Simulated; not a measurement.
# Which site? Si in place of Al in glassy 76Al2O3-24P2O5 (mol %) (137 atoms)

Aim: make Si in place of Al at several sites of glassy 76Al2O3-24P2O5 (mol %) (137 atoms), relax each, and compare their energies.

Program: an electronic-structure code. Level of theory: Kohn-Sham DFT, PBE, PAW (set soft_2), plane waves. Results are calculated unless marked as measured.

## (1) The structure

The cell holds 137 atoms: 38 Al, 12 P and 87 O. Cell: a = 11.638 Å, b = 11.638 Å, c = 11.638 Å, α = 90.0°, β = 90.0°, γ = 90.0°. 137 atoms (38 Al, 12 P, 87 O) placed at random at 2.77 g/cm³, melted at 4000 K for 10 ps at fixed volume with the Morse and Coulomb pair potential with partial charges (Pedone, Malavasi, Menziani, Cormack and Segre, J. Phys. Chem. B 110, 11780 (2006)). Quenched from 4000 K to 300 K at 50 K/ps and fixed volume, held 10 ps at zero pressure.

Limits known from the start: The quench rate of 50 K/ps far exceeds what a furnace or splat quench reaches, so expect more defects and frozen-in strain than in a real sample. The starting topology of bonds comes from the classical model, and needn't be the one that DFT or experiment would give. Sampling is at Γ alone, for a cell whose shortest periodic width is 12 Å.

## (2) Single point at the start

The forces at the start show how far the geometry lies from a minimum of this functional.

Contents of input.yaml:

```yaml
crystal:
  lattice:
    - [11.63754, 0.0, 0.0]
    - [0.0, 11.63754, 0.0]
    - [0.0, 0.0, 11.63754]
  atoms:
    - { symbol: Al, position: [0.68525, 0.09248, 0.43801] }
    - { symbol: Al, position: [0.89465, 0.01485, 0.57772] }
    - { symbol: Al, position: [0.09103, 0.4076, 0.34848] }
    - { symbol: Al, position: [0.60936, 0.33222, 0.5407] }
    - { symbol: Al, position: [0.83042, 0.4798, 0.57071] }
    - { symbol: Al, position: [0.09508, 0.09237, 0.14298] }
    - { symbol: Al, position: [0.11238, 0.03036, 0.72269] }
    - { symbol: Al, position: [0.1297, 0.23331, 0.52452] }
    - { symbol: Al, position: [0.89567, 0.45574, 0.02079] }
    - { symbol: Al, position: [0.54104, 0.98312, 0.92344] }
    - { symbol: Al, position: [0.2931, 0.84774, 0.27704] }
    - { symbol: Al, position: [0.50688, 0.21503, 0.32634] }
    - { symbol: Al, position: [0.88496, 0.71022, 0.1482] }
    - { symbol: Al, position: [0.03196, 0.86196, 0.00964] }
    - { symbol: Al, position: [0.32008, 0.08185, 0.59667] }
    - { symbol: Al, position: [0.48884, 0.41737, 0.78433] }
    - { symbol: Al, position: [0.295, 0.1447, 0.33126] }
    - { symbol: Al, position: [0.72444, 0.86329, 0.44756] }
    - { symbol: Al, position: [0.34978, 0.23492, 0.93961] }
    - { symbol: Al, position: [0.1259, 0.26332, 0.86004] }
    - { symbol: Al, position: [0.3765, 0.74236, 0.62674] }
    - { symbol: Al, position: [0.88404, 0.65594, 0.88251] }
    - { symbol: Al, position: [0.21634, 0.01256, 0.92339] }
    - { symbol: Al, position: [0.12717, 0.33196, 0.09434] }
    - { symbol: Al, position: [0.5039, 0.1952, 0.75638] }
    - { symbol: Al, position: [0.73005, 0.86666, 0.73873] }
    - { symbol: Al, position: [0.80258, 0.00479, 0.96906] }
    - { symbol: Al, position: [0.9947, 0.8486, 0.7921] }
    - { symbol: Al, position: [0.86433, 0.25827, 0.60847] }
    - { symbol: Al, position: [0.07944, 0.59344, 0.97335] }
    - { symbol: Al, position: [0.84626, 0.04418, 0.25498] }
    - { symbol: Al, position: [0.29137, 0.33335, 0.68444] }
    [... 99 atom lines left out ...]
    - { symbol: O, position: [0.68778, 0.94389, 0.87675] }
    - { symbol: O, position: [0.53507, 0.12377, 0.87379] }
    - { symbol: O, position: [0.95606, 0.83126, 0.12869] }
    - { symbol: O, position: [0.10381, 0.57686, 0.63275] }
    - { symbol: O, position: [0.20302, 0.59102, 0.89084] }
    - { symbol: O, position: [0.82301, 0.35857, 0.92319] }
kpoints:
  mp_grid: { grid: [1, 1, 1] }
hamiltonian:
  xc: pbe
scf:
  occupations: { method: fixed }
output:
  forces: true
```

Launch:

```
$ dft run input.yaml --threads 4 --pin off --max-ram 8192MiB --backend cpu --events-out ev --progress --plain --runs-dir out
```

Numbers of over 12 decimals in the logs are rounded to 6 here.

The program printed:

```text
Engine: dft, aarch64-unknown-linux-gnu
Pseudopotentials: kind: paw
Pseudopotential: Al, paw, valence charge 3, recommended cutoff 420 eV (normal), Al.paw
Pseudopotential: P, paw, valence charge 5, recommended cutoff 420 eV (normal), P.paw
Pseudopotential: O, paw, valence charge 6, recommended cutoff 420 eV (normal), O.paw
[... 5 lines on functional and potentials left out ...]
Crystal: 137 atoms, lattice volume = 1576.099 Å³
Basis set: ecut = 420 eV, 31031 PW (Γ), exchange–correlation on 160×160×160 points (8 copies of the dense FFT grid, shifted against one another)
Bands: 485, of which v1, the nominal top of the filled ones, is band 348 counted from 1 (347 counted from 0)
Symmetry: 1 space group operations
Space group: P1 (ITA 1), of the structure as read, at distance tolerance 1.2e-4 Å
k-points: 1
[... 7 lines on functional and potentials left out ...]
Initial density: superposition of atomic densities (neutral atoms: chi_scale 0, normalization atom), corrected by the library's trained network
Initial wavefunctions: pseudopotential atomic-orbital guess
Functional: x = pbe(κ = 0.804, μ = 0.219515), c = pbe(β = 0.066725)
SCF iter   1: F=—  HF=-78997.969494 eV  |F-HF|=—  |Δ(HF+E_count)|=         —  Δρ=2.66e-3  dr2=1.73e-1  ethr=1.77e-3  ⟨swp⟩=6.0  Hψ=1713  notcnv=0  defer=134
preconditioner: auto → Resta (q_TF=auto, 2.381 Å⁻¹)  ε∞=3.2  [insulator: Δε(μ)=3.483 eV  Ē_g=16.500 eV  n_scr=364 (ndim 8)  ℏωp=24.7 eV  f_vac=0.085  ε∞_Penn≈3.2]
SCF iter   2: F=—  HF=-78997.921743 eV  |F-HF|=—  |Δ(HF+E_count)|=   4.78e-2  Δρ=1.43e-3  dr2=3.70e-2  ethr=2.48e-5  ⟨swp⟩=4.0  Hψ=759  notcnv=0  defer=135
SCF iter   3: F=—  HF=-78997.924222 eV  |F-HF|=—  |Δ(HF+E_count)|=   2.48e-3  Δρ=5.90e-4  dr2=8.95e-3  ethr=5.32e-6  ⟨swp⟩=3.0  Hψ=707  notcnv=0  defer=106
automatic band count: iteration 3 solves 456 bands in place of 485: the levels show a gap, and the empty bands left out lie too high to hold charge; the band table lists the bands solved (type scf.n_extra_bands for more)
SCF iter   4: F=—  HF=-78997.923849 eV  |F-HF|=—  |Δ(HF+E_count)|=   3.73e-4  Δρ=1.88e-4  dr2=7.44e-4  ethr=1.29e-6  ⟨swp⟩=3.0  Hψ=613  notcnv=0  defer=106
SCF iter   5: F=—  HF=-78997.923892 eV  |F-HF|=—  |Δ(HF+E_count)|=   4.35e-5  Δρ=1.14e-4  dr2=1.75e-4  ethr=1.07e-7  ⟨swp⟩=3.0  Hψ=711  notcnv=0  defer=106
SCF iter   6: F=—  HF=-78997.923921 eV  |F-HF|=—  |Δ(HF+E_count)|=   2.85e-5  Δρ=4.71e-5  dr2=2.97e-5  ethr=2.51e-8  ⟨swp⟩=2.0  Hψ=703  notcnv=0  defer=104
SCF iter   7: F=—  HF=-78997.923771 eV  |F-HF|=—  |Δ(HF+E_count)|=   1.50e-4  Δρ=1.36e-5  dr2=3.21e-6  ethr=4.27e-9  ⟨swp⟩=3.0  Hψ=948  notcnv=0  defer=104
SCF iter   8: F=—  HF=-78997.923773 eV  |F-HF|=—  |Δ(HF+E_count)|=   2.20e-6  Δρ=7.79e-6  dr2=8.04e-7  ethr=4.62e-10  ⟨swp⟩=3.0  Hψ=704  notcnv=0  defer=105
SCF iter   9: F=-78997.923773 eV  HF=-78997.923773 eV  |F-HF|=2.81e-8  |Δ(HF+E_count)|=   1.06e-7  Δρ=2.37e-6  dr2=8.27e-8  ethr=1.44e-11  ⟨swp⟩=4.0  Hψ=1774  notcnv=0
SCF 1 converged in 9 iterations: F = -78997.923773 eV  dr2 = 8.27e-8
  greatest PAW one-centre occupation: 0.870 electrons in one spin orbital (limit 2), on the O atom at site 75 (counted from 0), in its partial waves of l = 0
SCF converged after 9 iterations
Free energy (F): -78997.923773 eV
Harris-Foulkes:  -78997.923773 eV  (|F-HF|=2.81e-8)
Internal energy: -78997.923773 eV  (E = F + TS)
E sigma→0 (E₀):  -78997.923773 eV
Fermi energy:    5.002091 eV
--- Per-component energies (eV) ---
  E_band       = -2019.565267
  E_kinetic    = 17512.968562
  E_local      = -42209.179019  (includes V_loc(G=0)·N_el)
  E_nonlocal   = 4933.171272
  E_hartree    = 15671.713765
  E_xc         = -8776.302213
  E_vxc        = -10163.169769  (∫ρ·V_xc dr)
  E_paw        = -38432.332386  (= ΣΔE_a)
  E_vpaw       = -3436.996477  (= ΣTr[D̂ρ^β])
  E_aug_tail   = 0.221640  (compensation charges beyond the density's cutoff)
  E_ewald      = -27698.185394
  E_smearing   = -0.000000  (= −TS)
  E_closure    = 0.000000  (closes the sum)
  Σ components = -78997.923773   (vs F -78997.923773, Δ=0.00e0)
--- Forces (eV/Å), atoms counted from 1 ---
  atom   1  Al    -1.67211462     0.79284719    -2.54463299
  atom   2  Al     0.02916168     0.17092837    -0.09371891
  atom   3  Al    -0.27167303     0.18132587    -3.83823446
  atom   4  Al    -0.74122994    -0.86640372     0.76804589
  atom   5  Al    -0.26184721     0.36071473     0.87002181
  atom   6  Al     0.19383308    -0.17017202    -0.20203496
  atom   7  Al    -0.24963337    -0.71990808     0.65409556
  atom   8  Al    -0.71109995    -2.09174395     0.33275236
  atom   9  Al     0.22469284    -3.93707708    -0.28331294
  atom  10  Al     1.02398983     1.61447554     0.33680212
  atom  11  Al    -0.03420650     0.77171047     0.36196133
  atom  12  Al     0.69567554     0.27373005    -0.46268520
  atom  13  Al    -1.41783820    -0.70871025    -0.03519005
  atom  14  Al    -0.30829861     1.27109933     0.59379500
[...]
atom 136  O      1.14313182    -0.25785274    -1.06999599
  atom 137  O     -0.62389450     1.29522601     0.57320616
  max |Σ_I F_I| component: 2.09e-4 eV/Å
```

Elapsed: 16 s, on 4 threads of Arm Neoverse V2, shared host; peak memory 2 GiB.

The r.m.s. force at the start is 1.1 eV/Å.

## (3) Relaxation

The atoms are relaxed in the fixed cell, aiming at the force tolerance of the input.

Contents of input.yaml:

```yaml
crystal:
  lattice:
    - [11.63754, 0.0, 0.0]
    - [0.0, 11.63754, 0.0]
    - [0.0, 0.0, 11.63754]
  atoms:
    [... the 137 atom lines of step 2 ...]
kpoints:
  mp_grid: { grid: [1, 1, 1] }
hamiltonian:
  xc: pbe
scf:
  occupations: { method: fixed }
output:
  forces: true
relax:
  f_tol: 0.05
  max_steps: 120
```

The program printed:

```text
[...]
Crystal: 137 atoms, lattice volume = 1576.099 Å³
Basis set: ecut = 420 eV, 31031 PW (Γ), exchange–correlation on 160×160×160 points (8 copies of the dense FFT grid, shifted against one another)
Bands: 485, of which v1, the nominal top of the filled ones, is band 348 counted from 1 (347 counted from 0)
Symmetry: 1 space group operations
[...]
k-points: 1
[...]
SCF iter   1: F=—  HF=-78997.969494 eV  |F-HF|=—  |Δ(HF+E_count)|=         —  Δρ=2.66e-3  dr2=1.73e-1  ethr=1.77e-3  ⟨swp⟩=6.0  Hψ=1713  notcnv=0  defer=134
[...]
SCF iter   6: F=-78997.923761 eV  HF=-78997.923769 eV  |F-HF|=7.48e-6  |Δ(HF+E_count)|=   3.92e-7  Δρ=4.35e-5  dr2=2.58e-5  ethr=8.98e-9  ⟨swp⟩=3.0  Hψ=1570  notcnv=0
SCF 1 converged in 6 iterations: F = -78997.923761 eV  dr2 = 2.58e-5
[...]
relax step   1: F+E_penalty+E_count = -78997.92376147 eV  Δ(F+E_penalty+E_count) = +0.000e0 eV  max|allowed force component| = 3.937e0 eV/Å  Δτ_max = 0.0000 Å  (6 SCF iters, dr2 threshold 6.25e-5 eV, accepted)
[... from here on, the SCF cycles and remarks between the steps are left out ...]
relax step   2: F+E_penalty+E_count = -79002.62348172 eV  Δ(F+E_penalty+E_count) = -4.700e0 eV  max|allowed force component| = 2.463e0 eV/Å  Δτ_max = 0.1047 Å  (6 SCF iters, dr2 threshold 1.00e-4 eV, accepted)
relax step   3: F+E_penalty+E_count = -79006.35181698 eV  Δ(F+E_penalty+E_count) = -3.728e0 eV  max|allowed force component| = 8.967e-1 eV/Å  Δτ_max = 0.2000 Å  (7 SCF iters, dr2 threshold 1.00e-4 eV, accepted)
relax step   4: F+E_penalty+E_count = -79007.37692271 eV  Δ(F+E_penalty+E_count) = -1.025e0 eV  max|allowed force component| = 2.945e-1 eV/Å  Δτ_max = 0.2000 Å  (6 SCF iters, dr2 threshold 1.00e-4 eV, accepted)
relax step   5: F+E_penalty+E_count = -79007.46593933 eV  Δ(F+E_penalty+E_count) = -8.902e-2 eV  max|allowed force component| = 2.994e-1 eV/Å  Δτ_max = 0.2000 Å  (7 SCF iters, dr2 threshold 9.35e-6 eV, accepted)
relax step   6: F+E_penalty+E_count = -79007.49026254 eV  Δ(F+E_penalty+E_count) = -2.432e-2 eV  max|allowed force component| = 1.166e-1 eV/Å  Δτ_max = 0.0559 Å  (6 SCF iters, dr2 threshold 9.67e-6 eV, accepted)
relax step   7: F+E_penalty+E_count = -79007.50944355 eV  Δ(F+E_penalty+E_count) = -1.918e-2 eV  max|allowed force component| = 1.622e-1 eV/Å  Δτ_max = 0.2000 Å  (10 SCF iters, accepted)
relax step   8: F+E_penalty+E_count = -79007.51599730 eV  Δ(F+E_penalty+E_count) = -6.554e-3 eV  max|allowed force component| = 1.083e-1 eV/Å  Δτ_max = 0.0590 Å  (7 SCF iters, dr2 threshold 3.99e-6 eV, accepted)
relax step   9: F+E_penalty+E_count = -79007.52571353 eV  Δ(F+E_penalty+E_count) = -9.716e-3 eV  max|allowed force component| = 2.801e-2 eV/Å  Δτ_max = 0.0425 Å  (6 SCF iters, dr2 threshold 5.22e-6 eV, accepted)
relax step  10: F+E_penalty+E_count = -79007.52571437 eV  Δ(F+E_penalty+E_count) = -8.385e-7 eV  max|allowed force component| = 2.804e-2 eV/Å  Δτ_max = 0.0000 Å  (4 SCF iters, accepted)
SCF converged after 4 iterations
Free energy (F): -79007.525714 eV
[...]
Internal energy: -79007.525714 eV  (E = F + TS)
E sigma→0 (E₀):  -79007.525714 eV
Fermi energy:    4.395188 eV
[...]
--- Forces (eV/Å), atoms counted from 1 ---
  atom   1  Al    -0.00247557     0.00245348     0.00674345
  atom   2  Al     0.00200744     0.00441163     0.00171953
  atom   3  Al     0.01282771    -0.00173724    -0.00304140
  atom   4  Al    -0.00661422     0.00151762     0.01412998
  atom   5  Al    -0.01068783     0.01268499     0.01057593
  atom   6  Al     0.00493289    -0.00738337    -0.02481635
  atom   7  Al    -0.01854921    -0.00067619     0.01978414
  atom   8  Al     0.00637360     0.00652330    -0.00312707
  atom   9  Al    -0.00142055    -0.02378453    -0.01491984
  atom  10  Al    -0.00281568    -0.00823217    -0.00468860
  atom  11  Al    -0.00420737     0.00160477    -0.01011330
  atom  12  Al    -0.01461526    -0.00215707     0.00216748
  atom  13  Al    -0.00119037     0.01989401    -0.00885744
  atom  14  Al     0.00890759     0.01069159    -0.00011508
[...]
atom 136  O     -0.00519848     0.00368880    -0.00673989
  atom 137  O     -0.00177681    -0.00990709     0.00300729
  max |Σ_I F_I| component: 1.05e-4 eV/Å
--- Relaxed structure (10 steps of the walk, 10 accepted, 0 SCFs on fresh bases) ---
  F+E_penalty+E_count = -79007.52571437 eV   max|allowed force component| = 2.804e-2 eV/Å
  atoms:
    - { symbol: Al, position: [0.685503, 0.101932, 0.428014] }
    - { symbol: Al, position: [0.881516, 0.00753558, 0.571399] }
    - { symbol: Al, position: [0.094218, 0.397907, 0.343512] }
    - { symbol: Al, position: [0.613571, 0.332047, 0.547640] }
[...]
- { symbol: O, position: [0.820867, 0.378969, 0.911818] }
```

The job ended after 2.1 min (4 threads; peak memory 2 GiB).

The relaxation converged after 10 steps, 9.60 eV below its start, with a largest force component of 0.028 eV/Å.

[end of part 1 of 3]

[Logs are printed without paths, hosts, clocks, repeated set-up lines and the standing remarks that a program may print on its own settings, such as how far it seeks lower states.]

[Hosts, paths, dates, database ids (printed as entryN), source tags and the programs' standing remarks are cut or masked in the printed files.]
